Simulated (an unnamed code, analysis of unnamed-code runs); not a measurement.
# V_F (F centre) in LiF (Fm-3m), charge 0, part 2 of 2

One charge state (0) of a vacancy in LiF (Fm-3m), run in a cell of 216 host atoms with 1 F taken out.

unnamed code; plane-wave PAW DFT, PBE; relaxation and single points of a defect supercell.

So far: The starting structure; Geometry, PBE.

## 3. Single point

Level of this step: plane-wave PAW DFT, PBE; single point of a neutral defect supercell on the structure relaxed with PBE (unnamed code).

This run also reports how far each state near the gap is spread, and the spin density at the nuclei.

The input, q0_M1.point/input.yaml:

```yaml
crystal:
  checkpoint: "../q0_M1.relax_smeared.run"
  host: checkpoint
basis:
  ecutwfc: 420
  xc_grid: 2
hamiltonian:
  xc: pbe
kpoints:
  mp_grid: { grid: [1, 1, 1] }
magnetization:
  spin_polarized: true
  initial_magnetization: 1
  spin_locking: { lock_magnetization: hard }
scf:
  occupations: { method: fermi_dirac, width: 0.01 }
  max_iter: 80
output:
  forces: true
  eigenvalues: true
  charged_corrections:
    epsilon: 2.05
    static_epsilon: 11.08
    defect_position: [0.5, 0.5, 0.5]
  eigenstates: { localisation: true }
  populations: true
  efg: {}
  band_densities: [{ bands: [v1, v1] }, { bands: [c1, c1] }]
  write_density: true
  write_potential: true
  volumetric_format: npy
  elf: true
checkpoint:
  read: "../q0_M1.relax_smeared.run"
  write: "../q0_M1.point.run"
  compress: false
  write_wavefunctions: false
  write_every: 100000
```

Launch:

```sh
$ dft run input.yaml --threads 4 --pin off --max-ram 18841MiB --backend cpu --events-out ev --progress --plain --runs-dir out
```

Numbers of over 12 decimals in the logs are rounded to 6 here.

Log:

```text
[...]
crystal.checkpoint: the structure is that of <dir>, a `relax` run, at its step 4: its result, under pbe at a charge of 0 e; 215 atoms read, 0 with a starting moment; crystal.structure_sha256 for this input is
[...]
Crystal: 215 atoms, lattice volume = 1816.942 Å³
Basis set: ecut = 420 eV, 35513 PW (Γ), exchange–correlation on 180×180×180 points (8 copies of the dense FFT grid, shifted against one another)
Bands: 752, of which v1, the nominal top of the filled ones, is band 537 counted from 1 (536 counted from 0)
Symmetry: 1 space group operations
[...]
k-points: 1
[...]
Stability of the state it starts from, as read at its close in the collinear treatment: not read negative (Ritz values of 1 − χ₀K, real part plus size of imaginary part, from 1.1 to 1.1, by its mixing steps under no symmetry); [...]
Starting moments: Σ|m| = 1 μB on 215 of 215 sites; this step starts from the density that it was given
[...]
SCF iter   1: F=—  HF=-108933.928376 eV  |F-HF|=—  |Δ(HF+E_count)|=         —  Δρ=5.84e-7 (↑5.84e-7 ↓5.77e-7)  dr2=1.69e-8  dr2_m=9.27e-11  M=1.000 μB ∫|m|=1.013 μB  β_m=0.30  ethr=4.95e-12  ⟨swp⟩=4.5  Hψ=3537  notcnv=0
[...]
SCF iter   2: F=-108933.928376 eV  HF=-108933.928376 eV  |F-HF|=1.02e-9  |Δ(HF+E_count)|=  4.37e-10  Δρ=3.61e-7 (↑3.61e-7 ↓3.52e-7)  dr2=7.52e-9  dr2_m=5.43e-11  M=1.000 μB ∫|m|=1.013 μB  ethr=1.58e-12  ⟨swp⟩=5.0  Hψ=4994  notcnv=0
SCF 1 converged in 2 iterations: F = -108933.928376 eV  dr2 = 7.52e-9
[...]
SCF converged after 2 iterations
[...]
Magnetization: 1.0000 μB (537.0000 up, 536.0000 down)
Absolute magnetization: 1.0133 μB (∫|ρ↑−ρ↓|, with the PAW one-centre terms)
[...]
Per-site moments (μB) at R_I (Å): [(2.2155019939507253e-7, 0.838616), (9.619347637276767e-7, 0.838569), (9.624602907845635e-7, 0.838662), [... 212 left out ...]
Free energy (F): -108933.928376 eV
[...]
Internal energy: -108933.928376 eV  (E = F + TS)
E sigma→0 (E₀):  -108933.928376 eV
Fermi energy:    7.420469 (↑ 8.112533, ↓ 4.483943) eV
[...]
--- Forces (eV/Å), atoms counted from 1 ---
  atom   1  Li     0.00004426    -0.00005451     0.00015989
  atom   2  Li    -0.00018646     0.00079415     0.00060824
  [... 103 atoms left out ...]
  atom 106  Li     0.00402040     0.00026512    -0.00033167
  atom 107  Li    -0.00047232     0.00449891    -0.00004580
  atom 108  Li     0.00030480    -0.00028858     0.00414984
  atom 109  F     -0.00216956    -0.00183645     0.00006707
  atom 110  F     -0.00195668    -0.00032664    -0.00180906
  atom 111  F      0.00011903    -0.00189485    -0.00193579
  [... 3 atoms left out ...]
  atom 115  Li    -0.00029388     0.00013082    -0.00427701
  [... 2 atoms left out ...]
  atom 118  F      0.00066891    -0.00182954     0.00201001
  [... 11 atoms left out ...]
  atom 130  Li     0.00001854    -0.00388014    -0.00011694
  [... 46 atoms left out ...]
  atom 177  Li    -0.00398945    -0.00015616    -0.00007929
  [... 38 atoms left out ...]
  max |Σ_I F_I| component: 1.90e-3 eV/Å
--- PAW observables at the nuclei: V_zz in 10²¹ V/m², potentials from the cell's mean, atoms counted from 1 ---
  [... 210 lines on atoms farther from the defect left out ...]
  atom 106  Li V_zz =    -0.018427   η = 0.0065   by run symmetry: allowed
            electrostatic potential = -166.619581 V   contact ρ = 94.469308 e/Å³   contact ρ_s (e/Å³): all electrons +0.150370, valence +0.144970
  atom 107  Li V_zz =    -0.018404   η = 0.0058   by run symmetry: allowed
[...]
atom 108  Li V_zz =    -0.018449   η = 0.0049   by run symmetry: allowed
[...]
atom 109  F  V_zz =    -0.108670   η = 0.7755   by run symmetry: allowed
[...]
atom 110  F  V_zz =    -0.108598   η = 0.7767   by run symmetry: allowed
[...]
atom 111  F  V_zz =    -0.108306   η = 0.7729   by run symmetry: allowed
[...]
atom 115  Li V_zz =    -0.018515   η = 0.0009   by run symmetry: allowed
[...]
atom 118  F  V_zz =    -0.108225   η = 0.7671   by run symmetry: allowed
[...]
atom 130  Li V_zz =    -0.018507   η = 0.0059   by run symmetry: allowed
[...]
atom 177  Li V_zz =    -0.018561   η = 0.0019   by run symmetry: allowed
[...]
--- Band table (eV) ---
[...]
--- Löwdin populations: 215 sites ---
  site symbol       q [e]    m [muB]
     0     Li      2.2188     0.0001
     1     Li      2.2187     0.0000
  [... 103 atoms left out ...]
   105     Li      2.2971     0.1027
   106     Li      2.2971     0.1027
   107     Li      2.2971     0.1027
   108      F      7.7272     0.0099
   109      F      7.7272     0.0099
   110      F      7.7272     0.0099
  [... 3 atoms left out ...]
   114     Li      2.2972     0.1027
  [... 2 atoms left out ...]
   117      F      7.7272     0.0099
  [... 11 atoms left out ...]
   129     Li      2.2972     0.1028
  [... 46 atoms left out ...]
   176     Li      2.2972     0.1028
  [... 38 atoms left out ...]
  spilling = 0.005848 (of n_electrons = 1073.000000)
--- Band densities, each state counted as filled ---
  window                                       electrons  max residual (eV)  cut levels
  bands: [v1, v1]                    1.000000 + 1.000000             1.6e-4           0
  bands: [c1, c1]                    1.000000 + 1.000000             3.6e-5           0
```

It took 1.9 min on 4 threads of Arm Neoverse V1, shared host; peak memory 6 GiB; 7.6 min of CPU time.

States next to the filling edge at the first k-point, on the run's own zero (eigenstates.tsv). The participation number counts the atoms that a state is spread over, of 215; bands count from 0.

```tsv
spin	band	energy (eV)	occupation	participation	largest share on	share
down	530	0.671	1.00	77.0	F23	0.03
down	531	0.672	1.00	79.0	F5	0.03
down	532	0.672	1.00	78.9	F7	0.02
down	533	0.714	1.00	111.4	F63	0.01
down	534	0.714	1.00	112.1	F30	0.01
down	535	0.714	1.00	111.3	F140	0.01
down	536	8.243	0.00	11.5	Li106	0.12
down	537	9.661	0.00	206.8	Li1	0.01
down	538	10.600	0.00	115.0	F110	0.02
down	539	10.600	0.00	123.9	F132	0.02
down	540	10.600	0.00	112.7	Li200	0.02
up	531	0.669	1.00	92.5	F197	0.02
up	532	0.669	1.00	77.0	F23	0.03
up	533	0.713	1.00	110.3	F63	0.01
up	534	0.713	1.00	111.1	F30	0.01
up	535	0.713	1.00	110.2	F140	0.01
up	536	6.598	1.00	9.6	Li106	0.13
up	537	9.627	0.00	209.2	Li1	0.01
up	538	10.513	0.00	73.8	Li108	0.03
up	539	10.513	0.00	76.6	Li107	0.04
up	540	10.513	0.00	73.7	Li108	0.03
up	541	10.662	0.00	128.7	Li100	0.02
```

Under PBE at the zone centre alone, the highest filled state is spin up, spread over 10 of 215 atoms, and the lowest empty one, 1.64 eV above it, is spin down, spread over 11 of 215 atoms.

Löwdin populations of the atoms near the centre, and their excess over far atoms of the same element, which can also hold differences between inequivalent host sites (the log counts sites from 0):

```tsv
atom	distance from the centre (Å)	electrons	excess
Li106	2.08	2.297	0.078
Li107	2.08	2.297	0.078
Li108	2.09	2.297	0.078
Li115	2.09	2.297	0.078
Li130	2.09	2.297	0.078
Li177	2.09	2.297	0.078
F109	2.89	7.727	0.002
F110	2.89	7.727	0.002
```

The atoms' spheres hold 0.21 of the 1 μB, none over 0.02 μB.

Contact couplings A = (2/3) μ0 ge μB gN μN ρs / (2S h), for each element's most abundant magnetic isotope:

```tsv
atom	isotope	distance from the centre (Å)	contact spin density (e/Å³)	A (MHz)
F204	19F	2.89	0.203	126.6
F189	19F	2.89	0.203	126.6
F142	19F	2.89	0.203	126.6
F181	19F	2.89	0.203	126.5
F132	19F	2.89	0.203	126.5
F118	19F	2.89	0.203	126.5
F180	19F	2.89	0.203	126.5
F110	19F	2.89	0.203	126.5
F134	19F	2.89	0.203	126.5
F117	19F	2.89	0.203	126.5
```

Spin density in the ac plane at fractional y = 0.500, through the centre, with atoms of Li and F within 0.45 Å of it.

Ten even steps from '0' (0.000 e/Å³) to '9' (0.086 e/Å³), each cell a mean:
```
0000000000000000000000000000000000
0000000000000000000000000000000000
0000000000000000000000000000000000
0000000000000000000000000000000000
0000000000000000000000000000000000
0000000000000000000000000000000000
0000000000000000000000000000000000
0000000000011000010000210000000000
0000000000022001111000310000000000
0000000000000023454310000000000000
0000000000000246887531000000000000
0000000000001368999752010000000000
0000000000001357998742000000000000
0000000000000135676421000000000000
0000000000000012333200000000000000
0000000000033000010001410000000000
0000000000000000010000000000000000
0000000000000000000000000000000000
0000000000000000000000000000000000
0000000000000000000000000000000000
0000000000000000000000000000000000
0000000000000000000000000000000000
0000000000000000000000000000000000
0000000000000000000000000000000000
```
Columns run along a (12.2 Å), rows up along c (12.2 Å). Atoms in or near the plane, at fractional coordinates: Li at (0.00, 0.17), Li at (0.17, 0.00), F at (0.00, 0.00), F at (0.17, 0.17), Li at (0.00, 0.50), Li at (0.17, 0.33), F at (0.00, 0.33), F at (0.17, 0.50), Li at (0.00, 0.83), Li at (0.17, 0.67), F at (0.00, 0.67), F at (0.17, 0.83), Li at (0.33, 0.17), Li at (0.50, 0.00) and more.

ELF in the ac plane at fractional y = 0.500, through the centre, with atoms of Li and F within 0.45 Å of it. It is the smooth field of the valence electrons, not physical close to the nuclei.

Ten even steps from '0' (0.28 × 1e-1) to '9' (9.94 × 1e-1), each cell a mean:
```
7761166116777720572057777403740377
5420011002565300111014554101110035
1002677620010015776300110047775101
9405766750697037757612992177577308
7205777740374037777611661167777205
1101455310111003554101110024552001
7630011004777510120026776200100157
5761399227757731895057667505970377
7761166116777620562047777403740377
5410011002455311222114553101110035
1002677620010038999610110047775101
9405766740696059999822893177577308
7205777740474049999821661167777205
1101455410111025777411110025653001
7630011004777510110036776200100157
5761398227757730794057667505970377
7761176116767720673057777403750377
5410011002565200111014554101110035
1002677620010015776300110046775100
9405766750697037757612992177577308
7205777740374037777611661167777205
1101455410111003564200110025653001
7630011004777510110026776200100157
5761398227757730894057667505970377
```
Columns run along a (12.2 Å), rows up along c (12.2 Å). Atoms in or near the plane, at fractional coordinates: Li at (0.00, 0.17), Li at (0.17, 0.00), F at (0.00, 0.00), F at (0.17, 0.17), Li at (0.00, 0.50), Li at (0.17, 0.33), F at (0.00, 0.33), F at (0.17, 0.50), Li at (0.00, 0.83), Li at (0.17, 0.67), F at (0.00, 0.67), F at (0.17, 0.83), Li at (0.33, 0.17), Li at (0.50, 0.00) and more.

Valence density in the ac plane at fractional y = 0.500, through the centre, with atoms of Li and F within 0.45 Å of it. It is the smooth field of the valence electrons, not physical close to the nuclei.

Ten even steps from '0' (0 e/Å³) to '9' (11 e/Å³), each cell a mean:
```
6200022000263000120001551000310014
0000000000000000000000000000000000
0000011000000000110000000000110000
5100287200152001693000440004951003
3000155100031001462000220002630001
0000000000000000000000000000000000
1000000000011000000000110000000001
9300044000495100361002882001520016
6200022000263000120001551000310014
0000000000000000000000000000000000
0000011000000000000000000000110000
5100287200252000000000440004951003
2000155100131000000000220002630001
0000000000000000000000000000000000
1000000000011000000000110000000001
9300044000495100241002872001520016
6200022000363000230001551000310014
0000000000000000000000000000000000
0000011000000000110000000000110000
5100287200152001693000440004951003
3000155100031001462000220002630001
0000000000000000000000000000000000
1000000000011000000000110000000001
9300044000495100351002882001520016
```
Columns run along a (12.2 Å), rows up along c (12.2 Å). Atoms in or near the plane, at fractional coordinates: Li at (0.00, 0.17), Li at (0.17, 0.00), F at (0.00, 0.00), F at (0.17, 0.17), Li at (0.00, 0.50), Li at (0.17, 0.33), F at (0.00, 0.33), F at (0.17, 0.50), Li at (0.00, 0.83), Li at (0.17, 0.67), F at (0.00, 0.67), F at (0.17, 0.83), Li at (0.33, 0.17), Li at (0.50, 0.00) and more.

From the caveats of place-levels on the PBE run of this state at the zone centre alone, each cut to its opening words:

- charge 0 (1 μB): its only k-point is the zone centre, where a defect's energies can be off by tenths of an eV or more

## 4. What came out

- charge: 0
- total moment: 1.00 μB, locked in the input
- energy gained in the first finished relaxation of this state as set up: 1.14 eV, from the randomly displaced start
- largest displacement from the ideal sites: 0.05 Å
- atoms nearest to the centre: Li 2.08, Li 2.08, Li 2.09, Li 2.09, Li 2.09, Li 2.09 Å
- highest filled state at the first k-point: spin up, spread over 10 of 215 atoms
- lowest empty state at the first k-point: 1.64 eV above it, spin down, spread over 11 of 215 atoms
- largest contact hyperfine coupling: 127 MHz (19F, F204)

In words: At charge 0 the cell relaxes by 1.14 eV from its start (a figure that depends in part on that start) in its first finished relaxation; after the last one (PBE) atoms stand up to 0.05 Å from the ideal sites; at the first k-point the highest filled state is spread over 10 of 215 atoms and the lowest empty one lies 1.64 eV above it. place-levels (PBE) holds charge 0 at 1 μB. The energy fell by 1.137 eV from the randomly displaced start; against the sites as typed, Li107 ends farthest off, by 0.05 Å, once the mean shift is taken out. Limits: PBE makes the gap too small and tends to spread out bound carriers.

[Logs are printed without paths, hosts, clocks, repeated set-up lines and the standing remarks that a program may print on its own settings, such as how far it seeks lower states.]

[Hosts, paths, dates, database ids (printed as entryN), source tags and the programs' standing remarks are cut or masked in the printed files.]

[A defect's name tells the site on which it was built; relaxed atoms can leave that site.]

[For some hosts the program warned that the k-mesh of the response run may be too coarse for force constants and the static dielectric constant; such warnings are not shown here.]
